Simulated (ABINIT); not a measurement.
**MgO (Fm-3m): G0W0 in ABINIT against the exchange cutoff**

Wanted: the cheapest exchange cutoff that holds the gap of MgO (Fm-3m).

Main program and level: ABINIT 10.8.3; PBE and many-body steps on it, plane waves.

**1. Set-up**

Symmetry: Fm-3m, No. 225, cubic system. The conventional cell has a = 4.194 Å, b = 4.194 Å, c = 4.194 Å, α = 90.00°, β = 90.00°, γ = 90.00°. Mg has 6 O at 2.10 Å nearest. Nearest to O lie 6 Mg at 2.10 Å. Farther neighbours and most contacts between anions are not listed.

The cell and positions are those that the Materials Project relaxed with its own functionals (PBE, PBE+U or r2SCAN), kept fixed.

**2. Screening, 6×6×6 mesh, 92 bands, screening to 261.2 eV**

This step: ABINIT 10.8.3; RPA screening on PBE, plane waves, norm-conserving pseudopotentials.

The RPA dielectric matrix is built and inverted for each q.

Input file run.abi:

```
acell 3*1.0 Angstrom
rprim 
  -0.000000000000 2.097001392700 2.097001392700
  2.097001392700 0.000000000000 2.097001392700
  2.097001392700 2.097001392700 0.000000000000
ntypat 2
znucl 12 8
natom 2
typat 1 2
xred 
  0.000000000000 0.000000000000 0.000000000000
  0.500000000000 0.500000000000 0.500000000000
pp_dirpath "pseudos"
pseudos "Mg.upf, O.upf"
ecut 38
ngkpt 6 6 6
nshiftk 1
shiftk 0 0 0
kptopt 1
chksymbreak 0
istwfk *1
occopt 1
irdwfk 1
optdriver 3
nband 92
ecuteps 9.6
inclvkb 2
awtr 1
symchi 1
indata_prefix "in"
outdata_prefix "out"
tmpdata_prefix "tmp"
```

Command:

```
$ OMP_NUM_THREADS=1 mpirun -n 8 abinit run.abi > log
```

What it wrote:

```text
.Version 10.8.3 of ABINIT. v10.8.2 released Aug 2026.

 Symmetries : space group Fm -3 m (#225); Bravais cF (face-center cubic)
[... echo of the input left out ...]
== DATASET  1 ==================================================================
-   mpi_nproc: 8, omp_nthreads: 1 (-1 if OMP is not activated)

--- !DatasetInfo
iteration_state: {dtset: 1, }
dimensions: {natom: 2, nkpt: 16, mband: 92, nsppol: 1, nspinor: 1, nspden: 1, mpw: 1411, }
cutoff_energies: {ecut:  38.0, pawecutdg:  -1.0, }
electrons: {nelect:   1.60000000E+01, charge:   0.00000000E+00, occopt:   1.00000000E+00, tsmear:   1.00000000E-02, }

 SCREENING: Calculation of the susceptibility and dielectric matrices

 Based on a program developped by R.W. Godby, V. Olevano, G. Onida, and L. Reining.
 Incorporated in ABINIT by V. Olevano, G.-M. Rignanese, and M. Torrent.
.Using double precision arithmetic ; gwpc =  8

[... cell and pseudopotentials left out ...]
--------------------------------------------------------------------------------

 ==== K-mesh for the wavefunctions ====
 Number of points in the irreducible wedge :    16
[... list of points left out ...]
 Together with 48 symmetry operations and time-reversal symmetry
 yields   216 points in the full Brillouin Zone.

 ==== Q-mesh for the screening function ====
 Number of points in the irreducible wedge :    16
[... list of points left out ...]
 Together with 48 symmetry operations and time-reversal symmetry
 yields   216 points in the full Brillouin Zone.

 setmesh: FFT mesh size selected  =    24x   24x   24
          total number of points  =        13824

 vcoul_init : cutoff-mode = AUXILIARY_FUNCTION
 q-points for optical limit:   1
     1)      0.000010    0.000020    0.000030

- screening: taking advantage of time-reversal symmetry
- Maximum band index for partially occupied states nbvw = 8
- Remaining bands to be divided among processors   nbcw = 84
- Number of bands treated by each node ~10

 Number of electrons calculated from density =   16.0000; Expected =   16.0000
 average of density, n =  0.128557
 r_s =    1.2291
 omega_plasma =   34.5863 [eV]

 calculating chi0 at frequencies [eV] :
  1    0.000000E+00    0.000000E+00
  2    0.000000E+00    3.458631E+01

--------------------------------------------------------------------------------
  q-point number  1        q = ( 0.000000, 0.000000, 0.000000) [r.l.u.]
--------------------------------------------------------------------------------
[... chi0 elements left out ...]
 For q-point:  0.000010 0.000020 0.000030
  dielectric constant =   3.0157
  dielectric constant without local fields =   3.2355

  Average fulfillment of the sum rule on Im[epsilon] for q-point    1 :     70.65  [%]
[... wings left out ...]
  q-point number  2        q = ( 0.166667, 0.000000, 0.000000) [r.l.u.]
--------------------------------------------------------------------------------
[... chi0 elements left out ...]
  Average fulfillment of the sum rule on Im[epsilon] for q-point    2 :     85.64  [%]

 [... 14 further q-points ...]
```

The job ended after 27 s (8 MPI ranks of Intel Xeon 6975P-C (Granite Rapids), shared host; peak memory 1.3 GiB; 3.5 min of CPU time).

This step gave:

```
ε∞ with local fields, on this mesh, along the program's q direction : 3.016
the same without local fields                                       : 3.236
plasma frequency                                                    : 34.59 eV
plane waves in the screening matrix                                 : 169
```

Local fields lower ε∞ by 7 %.

**3. 3.8 Ha**

This step: G0W0 on PBE, plane waves, norm-conserving pseudopotentials.

run.abi, as its differences from that of step 2:

```diff
@@ -23,8 +23,15 @@
 irdwfk 1
-optdriver 3
+optdriver 4
 nband 92
+gwcalctyp 0
+ecutsigx 3.8
+symsigma 1
+nkptgw 1
+kptgw 
+  0.0000000000 0.0000000000 0.0000000000
+bdgw 
+  6 12
 ecuteps 9.6
-inclvkb 2
-awtr 1
-symchi 1
+irdscr 1
+ppmodel 1
 indata_prefix "in"
```

What it wrote:

```text
.Version 10.8.3 of ABINIT. v10.8.2 released Aug 2026.

 Symmetries : space group Fm -3 m (#225); Bravais cF (face-center cubic)
[... echo of the input left out ...]
== DATASET  1 ==================================================================
-   mpi_nproc: 8, omp_nthreads: 1 (-1 if OMP is not activated)

--- !DatasetInfo
iteration_state: {dtset: 1, }
dimensions: {natom: 2, nkpt: 16, mband: 92, nsppol: 1, nspinor: 1, nspden: 1, mpw: 1411, }
cutoff_energies: {ecut:  38.0, pawecutdg:  -1.0, }
electrons: {nelect:   1.60000000E+01, charge:   0.00000000E+00, occopt:   1.00000000E+00, tsmear:   1.00000000E-02, }

 SIGMA: Calculation of the GW corrections

 Based on a program developped by R.W. Godby, V. Olevano, G. Onida, and L. Reining.
 Incorporated in ABINIT by V. Olevano, G.-M. Rignanese, and M. Torrent.
.Using double precision arithmetic ; gwpc =  8

[... cell and pseudopotentials left out ...]
--------------------------------------------------------------------------------

 ==== K-mesh for the wavefunctions ====
 Number of points in the irreducible wedge :    16
[... list of points left out ...]
 Together with 48 symmetry operations and time-reversal symmetry
 yields   216 points in the full Brillouin Zone.

 ==== Q-mesh for screening function ====
 Number of points in the irreducible wedge :    16
[... list of points left out ...]
 Together with 48 symmetry operations and time-reversal symmetry
 yields   216 points in the full Brillouin Zone.

 vcoul_init : cutoff-mode = AUXILIARY_FUNCTION
 q-points for optical limit:   1
     1)      0.000010    0.000020    0.000030
 setmesh: FFT mesh size selected  =    24x   24x   24
          total number of points  =        13824

 Number of electrons calculated from density =   16.0000; Expected =   16.0000
 average of density, n =  0.128557
 r_s =    1.2291
 omega_plasma =   34.5863 [eV]

 === KS Band Gaps ===
  >>>> For spin  1
   Minimum direct gap =   4.8948 [eV], located at k-point      :   0.0000  0.0000  0.0000
   Fundamental gap    =   4.8948 [eV], Top of valence bands at :   0.0000  0.0000  0.0000
                                       Bottom of conduction at :   0.0000  0.0000  0.0000
 SIGMA fundamental parameters:
 PLASMON POLE MODEL  1
 number of plane-waves for SigmaX                   59
 number of plane-waves for SigmaC and W             59
 number of plane-waves for wavefunctions          1411
 number of bands                                    92
 number of independent spin polarizations            1
 number of spinorial components                      1
 number of k-points in IBZ                          16
 number of q-points in IBZ                          16
 number of symmetry operations                      48
 number of k-points in BZ                          216
 number of q-points in BZ                          216
 number of frequencies for dSigma/dE                 9
 frequency step for dSigma/dE [eV]                0.25
 number of omega for Sigma on real axis              0
 max omega for Sigma on real axis  [eV]           0.00
 zcut for avoiding poles [eV]                     0.10

 EPSILON^-1 parameters (SCR file):
 dimension of the eps^-1 matrix on file            169
 dimension of the eps^-1 matrix used                59
 number of plane-waves for wavefunctions          1411
 number of bands                                    92
 number of q-points in IBZ                          16
 number of frequencies                               2
 number of real frequencies                          1
 number of imag frequencies                          1

 matrix elements of self-energy operator (all in [eV])

 Perturbative Calculation

--- !SelfEnergy_ee
iteration_state: {dtset: 1, }
kpoint     : [   0.000,    0.000,    0.000, ]
spin       : 1
KS_gap     :    4.895
QP_gap     :    6.785
Delta_QP_KS:    1.890
data: !SigmaeeData |
     Band     E0 <VxcDFT>   SigX SigC(E0)      Z dSigC/dE  Sig(E)    E-E0       E
        6   4.841 -20.153 -23.686   3.870   0.814  -0.229 -19.879   0.274   5.115
        7   4.841 -20.153 -23.686   3.870   0.814  -0.229 -19.879   0.274   5.115
        8   4.841 -20.153 -23.686   3.870   0.814  -0.229 -19.879   0.274   5.115
        9   9.736 -13.562  -7.451  -3.592   0.859  -0.164 -11.398   2.164  11.900
       10  20.877  -9.643  -3.578  -4.634   0.860  -0.162  -8.412   1.231  22.108
       11  20.877  -9.643  -3.578  -4.634   0.860  -0.162  -8.412   1.231  22.108
       12  20.877  -9.643  -3.578  -4.634   0.860  -0.162  -8.412   1.231  22.108

== END DATASET(S) ==============================================================
================================================================================

 -outvars: echo values of variables after computation  --------
           etotal      0.0000000000E+00
            nband          92
             nkpt          16
          spgroup         225
 [... the other variables as echoed above ...]

 Calculation completed.
```

The job ended after 2 s (8 MPI ranks; peak memory 0.13 GiB; 14 s of CPU time).

Numbers from this step:

```yaml
g0w0_gap_on_the_points_computed: 6.785 eV
starting_gap_on_the_mesh: 4.895 eV
k_of_the_valence_top: 0, 0, 0
k_of_the_conduction_bottom: 0, 0, 0
z_at_the_valence_top: 0.814
z_at_the_conduction_bottom: 0.859
least_direct_g0w0_gap_on_the_computed_points: 6.785 eV
```

**4. 7.6 Ha**

run.abi, as its differences from that of step 3:

```diff
@@ -26,3 +26,3 @@
 gwcalctyp 0
-ecutsigx 3.8
+ecutsigx 7.6
 symsigma 1
```

What it wrote:

```text
.Version 10.8.3 of ABINIT. v10.8.2 released Aug 2026.

 Symmetries : space group Fm -3 m (#225); Bravais cF (face-center cubic)
[... echo of the input left out ...]
== DATASET  1 ==================================================================
-   mpi_nproc: 8, omp_nthreads: 1 (-1 if OMP is not activated)

--- !DatasetInfo
iteration_state: {dtset: 1, }
dimensions: {natom: 2, nkpt: 16, mband: 92, nsppol: 1, nspinor: 1, nspden: 1, mpw: 1411, }
cutoff_energies: {ecut:  38.0, pawecutdg:  -1.0, }
electrons: {nelect:   1.60000000E+01, charge:   0.00000000E+00, occopt:   1.00000000E+00, tsmear:   1.00000000E-02, }

 SIGMA: Calculation of the GW corrections

 Based on a program developped by R.W. Godby, V. Olevano, G. Onida, and L. Reining.
 Incorporated in ABINIT by V. Olevano, G.-M. Rignanese, and M. Torrent.
.Using double precision arithmetic ; gwpc =  8

[... cell and pseudopotentials left out ...]
--------------------------------------------------------------------------------

 ==== K-mesh for the wavefunctions ====
 Number of points in the irreducible wedge :    16
[... list of points left out ...]
 Together with 48 symmetry operations and time-reversal symmetry
 yields   216 points in the full Brillouin Zone.

 ==== Q-mesh for screening function ====
 Number of points in the irreducible wedge :    16
[... list of points left out ...]
 Together with 48 symmetry operations and time-reversal symmetry
 yields   216 points in the full Brillouin Zone.

 vcoul_init : cutoff-mode = AUXILIARY_FUNCTION
 q-points for optical limit:   1
     1)      0.000010    0.000020    0.000030
 setmesh: FFT mesh size selected  =    24x   24x   24
          total number of points  =        13824

 Number of electrons calculated from density =   16.0000; Expected =   16.0000
[...]
number of q-points in BZ                          216
 number of frequencies for dSigma/dE                 9
 frequency step for dSigma/dE [eV]                0.25
 number of omega for Sigma on real axis              0
 max omega for Sigma on real axis  [eV]           0.00
 zcut for avoiding poles [eV]                     0.10

 EPSILON^-1 parameters (SCR file):
 dimension of the eps^-1 matrix on file            169
 dimension of the eps^-1 matrix used               137
 number of plane-waves for wavefunctions          1411
 number of bands                                    92
 number of q-points in IBZ                          16
 number of frequencies                               2
 number of real frequencies                          1
 number of imag frequencies                          1

 matrix elements of self-energy operator (all in [eV])

 Perturbative Calculation

--- !SelfEnergy_ee
iteration_state: {dtset: 1, }
kpoint     : [   0.000,    0.000,    0.000, ]
spin       : 1
KS_gap     :    4.895
QP_gap     :    7.054
Delta_QP_KS:    2.159
data: !SigmaeeData |
     Band     E0 <VxcDFT>   SigX SigC(E0)      Z dSigC/dE  Sig(E)    E-E0       E
        6   4.841 -20.153 -24.840   3.794   0.808  -0.237 -20.875  -0.722   4.119
        7   4.841 -20.153 -24.840   3.794   0.808  -0.237 -20.875  -0.722   4.119
        8   4.841 -20.153 -24.840   3.794   0.808  -0.237 -20.875  -0.722   4.119
        9   9.736 -13.562  -8.361  -3.521   0.856  -0.169 -12.125   1.437  11.173
       10  20.877  -9.643  -3.678  -4.608   0.860  -0.162  -8.475   1.168  22.045
       11  20.877  -9.643  -3.678  -4.608   0.860  -0.162  -8.475   1.168  22.045
       12  20.877  -9.643  -3.678  -4.608   0.860  -0.162  -8.475   1.168  22.045

== END DATASET(S) ==============================================================
================================================================================

 -outvars: echo values of variables after computation  --------
           etotal      0.0000000000E+00
            nband          92
             nkpt          16
          spgroup         225
 [... the other variables as echoed above ...]

 Calculation completed.
```

It took 2.6 s on 8 MPI ranks; peak memory 0.15 GiB; 19 s of CPU time.

This step gave:

| Item | Value |
| --- | --- |
| G0W0 gap on the points computed | 7.054 eV |
| starting gap on the mesh | 4.895 eV |
| k of the valence top | 0, 0, 0 |
| k of the conduction bottom | 0, 0, 0 |
| Z at the valence top | 0.808 |
| Z at the conduction bottom | 0.856 |
| least direct G0W0 gap on the computed points | 7.054 eV |

(Continued in part 2 of 2.)

[Paths, hosts, dates, memory and timing lines, banners, echoed tables and standing remarks are left out of the program output.]

[Logs are printed without paths, hosts, clocks, repeated set-up lines and the standing remarks that a program may print on its own settings, such as how far it seeks lower states.]

[Runs of the session that timed out or met a known fault of the program may be left out.]

[Hosts, paths, dates, database ids (printed as entryN), source tags and the programs' standing remarks are cut or masked in the printed files.]

[G0W0 gaps are taken among the corrected bands and points alone; a level outside them can change the order at an edge.]

[Where the unnamed code stands beside ABINIT at settings called matched, ABINIT's density can come from a denser mesh and the files from another edition; pairs whose starting gaps differed by over 0.03 eV were left out, so agreement reads better than it is.]
